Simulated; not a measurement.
# A scaling study of G0W0 on RbHO (Cmc2_1)

Aim: time one G0W0 calculation on RbHO (Cmc2_1) in larger cells, without symmetry and on fewer threads.

Method: G0W0 on LDA, plane waves, PAW.

### Step 1. Starting point

Symmetry: Cmc2_1, No. 36, orthorhombic system. Conventional cell: a = 4.118 Å, b = 10.788 Å, c = 4.203 Å, α = 90.00°, β = 90.00°, γ = 90.00°. Nearest to Rb lie 4 H at 2.80 to 2.82 Å and 7 O at 2.87 to 3.23 Å. H has 2 O at 1.00 to 1.90 Å and 2 H at 2.20 Å and 4 Rb at 2.80 to 2.82 Å nearest. O has 3 H at 1.00 to 3.13 Å and 7 Rb at 2.87 to 3.23 Å nearest. Farther neighbours and most contacts between anions are not listed.

Structure file:

```cif
data_structure
_symmetry_space_group_name_H-M 'P 1'
_symmetry_Int_Tables_number 1
_cell_length_a 5.7736
_cell_length_b 5.7736
_cell_length_c 4.2027
_cell_angle_alpha 90.000
_cell_angle_beta 90.000
_cell_angle_gamma 138.216
_cell_volume 93.35
loop_
_atom_site_label
_atom_site_type_symbol
_atom_site_fract_x
_atom_site_fract_y
_atom_site_fract_z
_atom_site_occupancy
Rb1 Rb 0.63756 0.36244 0.26679 1
Rb2 Rb 0.36244 0.63756 0.76679 1
H3 H 0.97013 0.02987 0.40118 1
H4 H 0.02987 0.97013 0.90118 1
O5 O 0.90728 0.09272 0.22743 1
O6 O 0.09272 0.90728 0.72743 1
```

The cell is the Materials Project's (PBE, PBE+U or r2SCAN) relaxed one; the ions were relaxed with LDA. The default PAW set here is soft_2. Its files were made with PBE.

### Step 2. 6 atoms (1×1×1 cells), 4×4×2 mesh

G0W0 replaces the xc potential by the self-energy, built once from these orbitals. Only a window of levels is corrected, while the sums run over the empty bands that the input names.

The input, input.yaml:

```yaml
crystal:
  lattice:
    - [2.0588963, -5.39404481, 0.0]
    - [2.0588963, 5.39404481, 0.0]
    - [0.0, 0.0, 4.20268733]
  atoms:
    - { symbol: Rb, position: [0.6375624967, 0.3624375033, 0.2667889514] }
    - { symbol: Rb, position: [0.3624375033, 0.6375624967, 0.7667889514] }
    - { symbol: H, position: [0.9701330206, 0.0298669794, 0.40117527] }
    - { symbol: H, position: [0.0298669794, 0.9701330206, 0.90117527] }
    - { symbol: O, position: [0.907283894, 0.092716106, 0.2274277885] }
    - { symbol: O, position: [0.092716106, 0.907283894, 0.7274277885] }
kpoints:
  mp_grid: { grid: [4, 4, 2] }
hamiltonian:
  xc: lda
scf:
  occupations: { method: fixed }
gw:
  n_empty_bands: 98
  ecut_chi: 60.0
  qp_bands: [v1, c1]
  qp_kpoints: band_edges
  screening: { model: contour_deformation }
```

Command:

```
$ dft run input.yaml --threads 8 --pin off --max-ram 36864MiB --backend cpu --events-out ev --progress --plain --runs-dir out
```

Numbers of over 12 decimals in the logs are rounded to 6 here.

The program printed:

```text
Engine: dft, aarch64-unknown-linux-gnu
Pseudopotentials: kind: paw
Pseudopotential: Rb, paw, valence charge 9, recommended cutoff 420 eV (normal), Rb.paw
Pseudopotential: H, paw, valence charge 1, recommended cutoff 420 eV (normal), H.paw
Pseudopotential: O, paw, valence charge 6, recommended cutoff 420 eV (normal), O.paw
Functional definition: SPW92
  exchange = slater_x
  correlation = pw_c
Crystal: 6 atoms, lattice volume = 93.348 Å³
Basis set: ecut = 420 eV, 1811 PW (Γ)
Bands: 22, of which v1, the nominal top of the filled ones, is band 16 counted from 1 (15 counted from 0)
Symmetry: 4 space group operations
Space group: Cmc21 (ITA 36), of the structure as read, at distance tolerance 4.5e-5 Å
k-points: 14 of 32
Non-local potential: Rb, projectors of the file, l = 0: 3, l = 1: 2, l = 2: 2
Non-local potential: H, projectors of the file, l = 0: 2, l = 1: 1
Non-local potential: O, projectors of the file, l = 0: 2, l = 1: 2, l = 2: 1
PAW form: soft (Blöchl's): semilocal exchange-correlation on the pseudo side does not see the compensation charge
PAW frozen core: Rb, regenerated for the run's functional, and the local potential with it (the file was generated under x = pbe(κ = 0.804, μ = 0.219515), c = pbe(β = 0.066725))
PAW frozen core: O, regenerated for the run's functional, and the local potential with it (the file was generated under x = pbe(κ = 0.804, μ = 0.219515), c = pbe(β = 0.066725))
PAW one-centre angular grid: Rb, 110 points (default); XC on 64 Gauss nodes
PAW one-centre angular grid: H, 110 points (default); XC on 64 Gauss nodes
PAW one-centre angular grid: O, 110 points (default); XC on 64 Gauss nodes
Initial density: superposition of atomic densities (neutral atoms: chi_scale 0, normalization atom), corrected by the library's trained network
Initial wavefunctions: pseudopotential atomic-orbital guess
Functional: x = slater, c = lda
SCF iter   1: F=—  HF=-7486.415720 eV  |F-HF|=—  |Δ(HF+E_count)|=         —  Δρ=1.05e-2  dr2=9.64e-2  ethr=1.77e-3  ⟨swp⟩=5.0  Hψ=1414  notcnv=0  defer=56
preconditioner: auto → Resta (q_TF=auto, 2.282 Å⁻¹)  ε∞=3.1  [insulator: Δε(μ)=3.116 eV  Ē_g=13.881 eV  n_scr=20 (ndim 8)  ℏωp=20.3 eV  f_vac=0.044  ε∞_Penn≈3.1]
SCF iter   2: F=—  HF=-7486.393864 eV  |F-HF|=—  |Δ(HF+E_count)|=   2.19e-2  Δρ=4.77e-3  dr2=9.94e-3  ethr=3.01e-4  ⟨swp⟩=2.0  Hψ=531  notcnv=0  defer=56
SCF iter   3: F=—  HF=-7486.391351 eV  |F-HF|=—  |Δ(HF+E_count)|=   2.51e-3  Δρ=2.00e-3  dr2=3.10e-3  ethr=3.11e-5  ⟨swp⟩=2.0  Hψ=505  notcnv=0  defer=56
SCF iter   4: F=—  HF=-7486.390686 eV  |F-HF|=—  |Δ(HF+E_count)|=   6.66e-4  Δρ=8.79e-4  dr2=5.53e-4  ethr=9.68e-6  ⟨swp⟩=1.6  Hψ=311  notcnv=0  defer=56
SCF iter   5: F=—  HF=-7486.390566 eV  |F-HF|=—  |Δ(HF+E_count)|=   1.20e-4  Δρ=1.87e-4  dr2=2.62e-5  ethr=1.73e-6  ⟨swp⟩=2.0  Hψ=345  notcnv=0  defer=48
SCF iter   6: F=—  HF=-7486.390563 eV  |F-HF|=—  |Δ(HF+E_count)|=   2.50e-6  Δρ=2.28e-5  dr2=6.28e-7  ethr=8.20e-8  ⟨swp⟩=2.9  Hψ=524  notcnv=0  defer=29
SCF iter   7: F=-7486.390563 eV  HF=-7486.390563 eV  |F-HF|=9.58e-9  |Δ(HF+E_count)|=   3.38e-8  Δρ=4.00e-6  dr2=1.60e-8  ethr=3.13e-10  ⟨swp⟩=10.4  Hψ=1581  notcnv=0
SCF 1 converged in 7 iterations: F = -7486.390563 eV  dr2 = 1.60e-8
[...]
NSCF: frozen V_eff on 14 k-points
G₀W₀ screening: q 1/14
[... further progress lines ...]
NSCF: frozen V_eff on 1 k-points
NSCF: frozen V_eff on 1 k-points
SCF converged after 7 iterations
Free energy (F): -7486.390563 eV
Harris-Foulkes:  -7486.390563 eV  (|F-HF|=9.58e-9)
Internal energy: -7486.390563 eV  (E = F + TS)
E sigma→0 (E₀):  -7486.390563 eV
Fermi energy:    3.666055 eV
--- Per-component energies (eV) ---
  E_band       = -177.486853
  E_kinetic    = 761.976578
  E_local      = -1806.264345  (includes V_loc(G=0)·N_el)
  E_nonlocal   = 457.815631
  E_hartree    = 523.537515
  E_xc         = -421.901763
  E_vxc        = -483.762811  (∫ρ·V_xc dr)
  E_paw        = -5342.248774  (= ΣΔE_a)
  E_vpaw       = -154.334090  (= ΣTr[D̂ρ^β])
  E_aug_tail   = 0.002700  (compensation charges beyond the density's cutoff)
  E_ewald      = -1660.044466
  E_core_change = 0.736361  (= ΣΔE_core)
  E_smearing   = -0.000000  (= −TS)
  E_closure    = -0.000000  (closes the sum)
  Σ components = -7486.390563   (vs F -7486.390563, Δ=0.00e0)
--- Band table (eV; the first three rows and the last of 14) ---
  k-point 0: bands = [... 12 lower, 3.1556, 3.1644, 3.3881, 3.6661, 6.9863, 8.7582, 10.3937, 10.5797, ... 2 higher]
  k-point 1: bands = [... 12 lower, 3.0733, 3.0733, 3.2236, 3.2236, 9.4194, 9.4194, 10.4520, 10.4520, ... 2 higher]
  k-point 2: bands = [... 12 lower, 2.7095, 3.1069, 3.2893, 3.3948, 8.2977, 9.5171, 10.7890, 10.8692, ... 2 higher]
  k-point 13: bands = [... 12 lower, 3.1246, 3.1246, 3.1557, 3.1557, 9.5073, 9.5073, 10.9744, 10.9744, ... 2 higher]
--- G₀W₀: contour deformation, 5 samples at zero and on the imaginary axis and 1 off it, 32 q-points, 98 empty bands' worth ---
  eigenvalues of the whole cell's RPA ε∞ on this k-mesh (on a slab, of 1 + 4πα/V) = 2.6064, 2.6504, 2.6586; static W/v taken at q = 0 is 0.375785
  gw.qp_kpoints: band_edges: 13 of 14 stored k-points solved, in 1 pass; an edge of the gap read off the rows below is read off those points alone
    valence top: of the k-points left out ik 13 came nearest to being solved in a further pass, in band 16 (counted from 1, as in the quasiparticle table): it holds the edge there only if its correction is more favourable than any solved in that band by at least 0.488 eV; those differ by 0.067 eV
    conduction bottom: of the k-points left out ik 13 came nearest to being solved in a further pass, in band 17 (counted from 1, as in the quasiparticle table): it holds the edge there only if its correction is more favourable than any solved in that band by at least 2.521 eV; those differ by 0.275 eV
    ik  band        ε_KS         Σx   Σc(E_QP)       V_xc       Z   E_QP_lin       E_QP  E_QP is
     0    16      3.6661   -25.2016     4.6593   -19.5886  0.7603     2.6966     2.7124  root
     0    17      6.9863    -5.8860    -3.3580   -10.5065  0.8563     8.2637     8.2488  root
     1    16      3.2236   -24.4107     4.4368   -19.0421  0.7628     2.2764     2.2919  root
     1    17      9.4194    -5.5040    -3.4108   -10.4003  0.8448    10.9330    10.9049  root
     2    16      3.3948   -24.5034     4.5400   -18.9854  0.7613     2.3996     2.4168  root
     2    17      8.2977    -7.3632    -3.2358   -12.0080  0.8424     9.7290     9.7066  root
     3    16      3.2950   -24.6084     4.4913   -19.1751  0.7622     2.3372     2.3530  root
     3    17      9.6217    -4.8420    -3.5208    -9.8721  0.8472    11.1609    11.1309  root
     4    16      3.2019   -24.5503     4.5140   -19.0874  0.7607     2.2368     2.2531  root
     4    17      9.5346    -6.6903    -3.2984   -11.5258  0.8346    11.1046    11.0717  root
     5    16      3.3973   -24.9029     4.5280   -19.4271  0.7626     2.4337     2.4495  root
     5    17      9.4662    -4.6896    -3.5074    -9.6894  0.8498    10.9869    10.9587  root
     6    16      3.1905   -24.4948     4.4913   -19.0530  0.7613     2.2237     2.2400  root
     6    17      9.5897    -6.8596    -3.2972   -11.6893  0.8330    11.1559    11.1222  root
[...]
10    17      7.7115    -6.6744    -3.2915   -11.3047  0.8489     9.0688     9.0503  root
    11    16      3.1679   -24.2858     4.4483   -18.8981  0.7619     2.2125     2.2285  root
    11    17      9.4351    -5.6873    -3.4117   -10.6095  0.8431    10.9748    10.9456  root
    12    16      3.6484   -25.1876     4.6802   -19.5536  0.7595     2.6788     2.6947  root
    12    17      8.6580    -4.0637    -3.4219    -8.8895  0.8547    10.0840    10.0619  root
```

Wall time 9.8 s (8 threads of Arm Neoverse V1, shared host); peak memory 0.92 GiB; 62 s of CPU time.

The column dr2 measures how far the density is from self-consistency, as an energy; F and HF (Harris–Foulkes) agree once it is small.

Numbers from this step:

```
bands summed                                 : 114
RPA ε∞ on this mesh (eigenvalues)            : 2.606, 2.650, 2.659
plane waves in the screening matrix          : 105
q-points in the mesh                         : 32
G0W0 gap on the mesh                         : 5.536 eV
k of the valence top                         : 0, 0, 0
k of the conduction bottom                   : 0, 0, 0
starting gap on the mesh                     : 3.320 eV
Z at the valence top                         : 0.7603
Z at the conduction bottom                   : 0.8563
least direct G0W0 gap on the computed points : 5.536 eV
```

The gap on the mesh goes from 3.32 eV to 5.54 eV, a correction of +2.22 eV. Between the two edge states, bare exchange in place of the xc potential would open the gap by 10.23 eV, and correlation takes back 8.02 eV.

### Step 3. No symmetry, 4×4×2 mesh

input.yaml: that of step 2 with these lines changed.

```diff
@@ -12,2 +12,3 @@
     - { symbol: O, position: [0.092716106, 0.907283894, 0.7274277885] }
+  symmetry: { detect: false }
 kpoints:
```

The program printed:

```text
[...]
Crystal: 6 atoms, lattice volume = 93.348 Å³
Basis set: ecut = 420 eV, 1811 PW (Γ)
Bands: 22, of which v1, the nominal top of the filled ones, is band 16 counted from 1 (15 counted from 0)
Symmetry: 1 space group operations
k-points: 20 of 32 (time reversal used)
[...]
3    17      9.6217    -4.8420    -3.5208    -9.8721  0.8472    11.1609    11.1309  root
[...]
17    16      3.3347   -24.7530     4.5595   -19.2329  0.7610     2.3576     2.3742  root
    17    17      9.3888    -4.8034    -3.4848    -9.7532  0.8489    10.8805    10.8537  root
    18    16      3.6484   -25.1877     4.6802   -19.5536  0.7595     2.6787     2.6946  root
    18    17      8.6580    -4.0637    -3.4219    -8.8895  0.8547    10.0840    10.0619  root
[key lines of the parts left out:]
SCF converged after 8 iterations
Free energy (F): -7486.390563 eV
Fermi energy:    3.666038 eV
```

Elapsed: 15 s, on 8 threads; peak memory 0.94 GiB; 1.7 min of CPU time.

This step gave:

```
bands summed                                 : 114
RPA ε∞ on this mesh (eigenvalues)            : 2.606, 2.650, 2.659
plane waves in the screening matrix          : 105
G0W0 gap on the mesh                         : 5.536 eV
k of the valence top                         : 0, 0, 0
k of the conduction bottom                   : 0, 0, 0
starting gap on the mesh                     : 3.320 eV
least direct G0W0 gap on the computed points : 5.536 eV
```

Against the run with 4×4×2 mesh, 98 empty bands, screening to 60 eV, the gap moves by +0.000 eV.

### Step 4. 1 thread, 4×4×2 mesh

input.yaml: that of step 3 with these lines changed.

```diff
@@ -12,3 +12,2 @@
     - { symbol: O, position: [0.092716106, 0.907283894, 0.7274277885] }
-  symmetry: { detect: false }
 kpoints:
```

Command:

```
$ dft run input.yaml --threads 1 --pin off --max-ram 36864MiB --backend cpu --events-out ev --progress --plain --runs-dir out
```

The program printed:

```text
[...]
Crystal: 6 atoms, lattice volume = 93.348 Å³
Basis set: ecut = 420 eV, 1811 PW (Γ)
Bands: 22, of which v1, the nominal top of the filled ones, is band 16 counted from 1 (15 counted from 0)
Symmetry: 4 space group operations
[...]
k-points: 14 of 32
[...]
3    17      9.6217    -4.8420    -3.5208    -9.8721  0.8472    11.1609    11.1309  root
[...]
11    16      3.1679   -24.2858     4.4483   -18.8981  0.7619     2.2125     2.2285  root
    11    17      9.4351    -5.6873    -3.4117   -10.6095  0.8431    10.9748    10.9456  root
    12    16      3.6484   -25.1876     4.6802   -19.5536  0.7595     2.6788     2.6947  root
    12    17      8.6580    -4.0637    -3.4219    -8.8895  0.8547    10.0840    10.0619  root
[key lines of the parts left out:]
SCF converged after 7 iterations
Free energy (F): -7486.390563 eV
Fermi energy:    3.666055 eV
```

Elapsed: 52 s, on 1 thread; peak memory 0.49 GiB.

(Unchanged from step 3.)

Against the run with 4×4×2 mesh, 98 empty bands, screening to 60 eV, the gap moves by +0.000 eV.

### Step 5. 2 threads, 4×4×2 mesh

input.yaml is that of step 4.

Command:

```
$ dft run input.yaml --threads 2 --pin off --max-ram 36864MiB --backend cpu --events-out ev --progress --plain --runs-dir out
```

The program printed:

```text
[...]
Crystal: 6 atoms, lattice volume = 93.348 Å³
Basis set: ecut = 420 eV, 1811 PW (Γ)
Bands: 22, of which v1, the nominal top of the filled ones, is band 16 counted from 1 (15 counted from 0)
Symmetry: 4 space group operations
[...]
k-points: 14 of 32
[...]
3    17      9.6217    -4.8420    -3.5208    -9.8721  0.8472    11.1609    11.1309  root
[...]
11    16      3.1679   -24.2858     4.4483   -18.8981  0.7619     2.2125     2.2285  root
    11    17      9.4351    -5.6873    -3.4117   -10.6095  0.8431    10.9748    10.9456  root
    12    16      3.6484   -25.1876     4.6802   -19.5536  0.7595     2.6788     2.6947  root
    12    17      8.6580    -4.0637    -3.4219    -8.8895  0.8547    10.0840    10.0619  root
[key lines of the parts left out:]
SCF converged after 7 iterations
Free energy (F): -7486.390563 eV
Fermi energy:    3.666055 eV
```

The job ended after 27 s (2 threads; peak memory 0.55 GiB).

(Unchanged from step 3.)

Against the run with 4×4×2 mesh, 98 empty bands, screening to 60 eV, the gap moves by +0.000 eV.

### Step 6. 4 threads, 4×4×2 mesh

input.yaml is that of step 5.

Command:

```
$ dft run input.yaml --threads 4 --pin off --max-ram 36864MiB --backend cpu --events-out ev --progress --plain --runs-dir out
```

The program printed:

```text
[...]
Crystal: 6 atoms, lattice volume = 93.348 Å³
Basis set: ecut = 420 eV, 1811 PW (Γ)
Bands: 22, of which v1, the nominal top of the filled ones, is band 16 counted from 1 (15 counted from 0)
Symmetry: 4 space group operations
[...]
k-points: 14 of 32
[...]
3    17      9.6217    -4.8420    -3.5208    -9.8721  0.8472    11.1609    11.1309  root
[...]
11    16      3.1679   -24.2858     4.4483   -18.8981  0.7619     2.2125     2.2285  root
    11    17      9.4351    -5.6873    -3.4117   -10.6095  0.8431    10.9748    10.9456  root
    12    16      3.6484   -25.1876     4.6802   -19.5536  0.7595     2.6788     2.6947  root
    12    17      8.6580    -4.0637    -3.4219    -8.8895  0.8547    10.0840    10.0619  root
[key lines of the parts left out:]
SCF converged after 7 iterations
Free energy (F): -7486.390563 eV
Fermi energy:    3.666055 eV
```

Elapsed: 15 s, on 4 threads; peak memory 0.68 GiB; 55 s of CPU time.

(Unchanged from step 3.)

Against the run with 4×4×2 mesh, 98 empty bands, screening to 60 eV, the gap moves by +0.000 eV.

### Step 7. 12 atoms (1×1×2 cells), 4×4×1 mesh

The input, input.yaml:

```yaml
crystal:
  lattice:
    - [2.0588963, -5.39404481, 0.0]
    - [2.0588963, 5.39404481, 0.0]
    - [0.0, 0.0, 8.40537466]
  atoms:
    - { symbol: Rb, position: [0.6375624967, 0.3624375033, 0.1333944757] }
    - { symbol: Rb, position: [0.3624375033, 0.6375624967, 0.3833944757] }
    - { symbol: H, position: [0.9701330206, 0.0298669794, 0.200587635] }
    - { symbol: H, position: [0.0298669794, 0.9701330206, 0.450587635] }
    - { symbol: O, position: [0.907283894, 0.092716106, 0.1137138943] }
    - { symbol: O, position: [0.092716106, 0.907283894, 0.3637138943] }
    - { symbol: Rb, position: [0.6375624967, 0.3624375033, 0.6333944757] }
    - { symbol: Rb, position: [0.3624375033, 0.6375624967, 0.8833944757] }
    - { symbol: H, position: [0.9701330206, 0.0298669794, 0.700587635] }
    - { symbol: H, position: [0.0298669794, 0.9701330206, 0.950587635] }
    - { symbol: O, position: [0.907283894, 0.092716106, 0.6137138943] }
    - { symbol: O, position: [0.092716106, 0.907283894, 0.8637138943] }
kpoints:
  mp_grid: { grid: [4, 4, 1] }
hamiltonian:
  xc: lda
scf:
  occupations: { method: fixed }
gw:
  n_empty_bands: 196
  ecut_chi: 60.0
  qp_bands: [v1, c1]
  qp_kpoints: band_edges
  screening: { model: contour_deformation }
```

Command:

```
$ dft run input.yaml --threads 8 --pin off --max-ram 36864MiB --backend cpu --events-out ev --progress --plain --runs-dir out
```

The program printed:

```text
[...]
Crystal: 12 atoms, lattice volume = 186.696 Å³
Basis set: ecut = 420 eV, 3629 PW (Γ)
Bands: 44, of which v1, the nominal top of the filled ones, is band 32 counted from 1 (31 counted from 0)
Symmetry: 8 space group operations
[...]
k-points: 7 of 16
[...]
4    32      3.3421   -24.3082     4.5664   -18.7430  0.7599     2.3250     2.3433  root
     4    33      9.0117    -6.4736    -3.3261   -11.2574  0.8405    10.4962    10.4693  root
     5    32      3.6610   -25.2107     4.6695   -19.5881  0.7600     2.6922     2.7080  root
     5    33      7.7115    -6.6744    -3.2914   -11.3047  0.8489     9.0689     9.0504  root
     6    32      3.6484   -25.1877     4.6803   -19.5537  0.7595     2.6788     2.6947  root
     6    33      8.6580    -4.0637    -3.4219    -8.8895  0.8547    10.0840    10.0619  root
[key lines of the parts left out:]
SCF converged after 7 iterations
Free energy (F): -14972.781127 eV
Fermi energy:    3.666030 eV
```

It took 18 s on 8 threads; peak memory 2.3 GiB.

Numbers from this step:

```
bands summed                                 : 228
RPA ε∞ on this mesh (eigenvalues)            : 2.606, 2.650, 2.659
plane waves in the screening matrix          : 207
G0W0 gap on the mesh                         : 5.536 eV
k of the valence top                         : 0, 0, 0
k of the conduction bottom                   : 0, 0, 0
starting gap on the mesh                     : 3.320 eV
least direct G0W0 gap on the computed points : 5.536 eV
```

The gap on the mesh goes from 3.32 eV to 5.54 eV, a correction of +2.22 eV. Between the two edge states, bare exchange in place of the xc potential would open the gap by 10.23 eV, and correlation takes back 8.02 eV.

(Part 1 of 2 ends here.)

[Paths, hosts, dates, memory and timing lines, banners, echoed tables and standing remarks are left out of the program output.]

[Logs are printed without paths, hosts, clocks, repeated set-up lines and the standing remarks that a program may print on its own settings, such as how far it seeks lower states.]

[Runs of the session that timed out or met a known fault of the program may be left out.]

[Cells called generated may have been cut or substituted from an entry of the Crystallography Open Database or the Materials Project.]

[Hosts, paths, dates, database ids (printed as entryN), source tags and the programs' standing remarks are cut or masked in the printed files.]
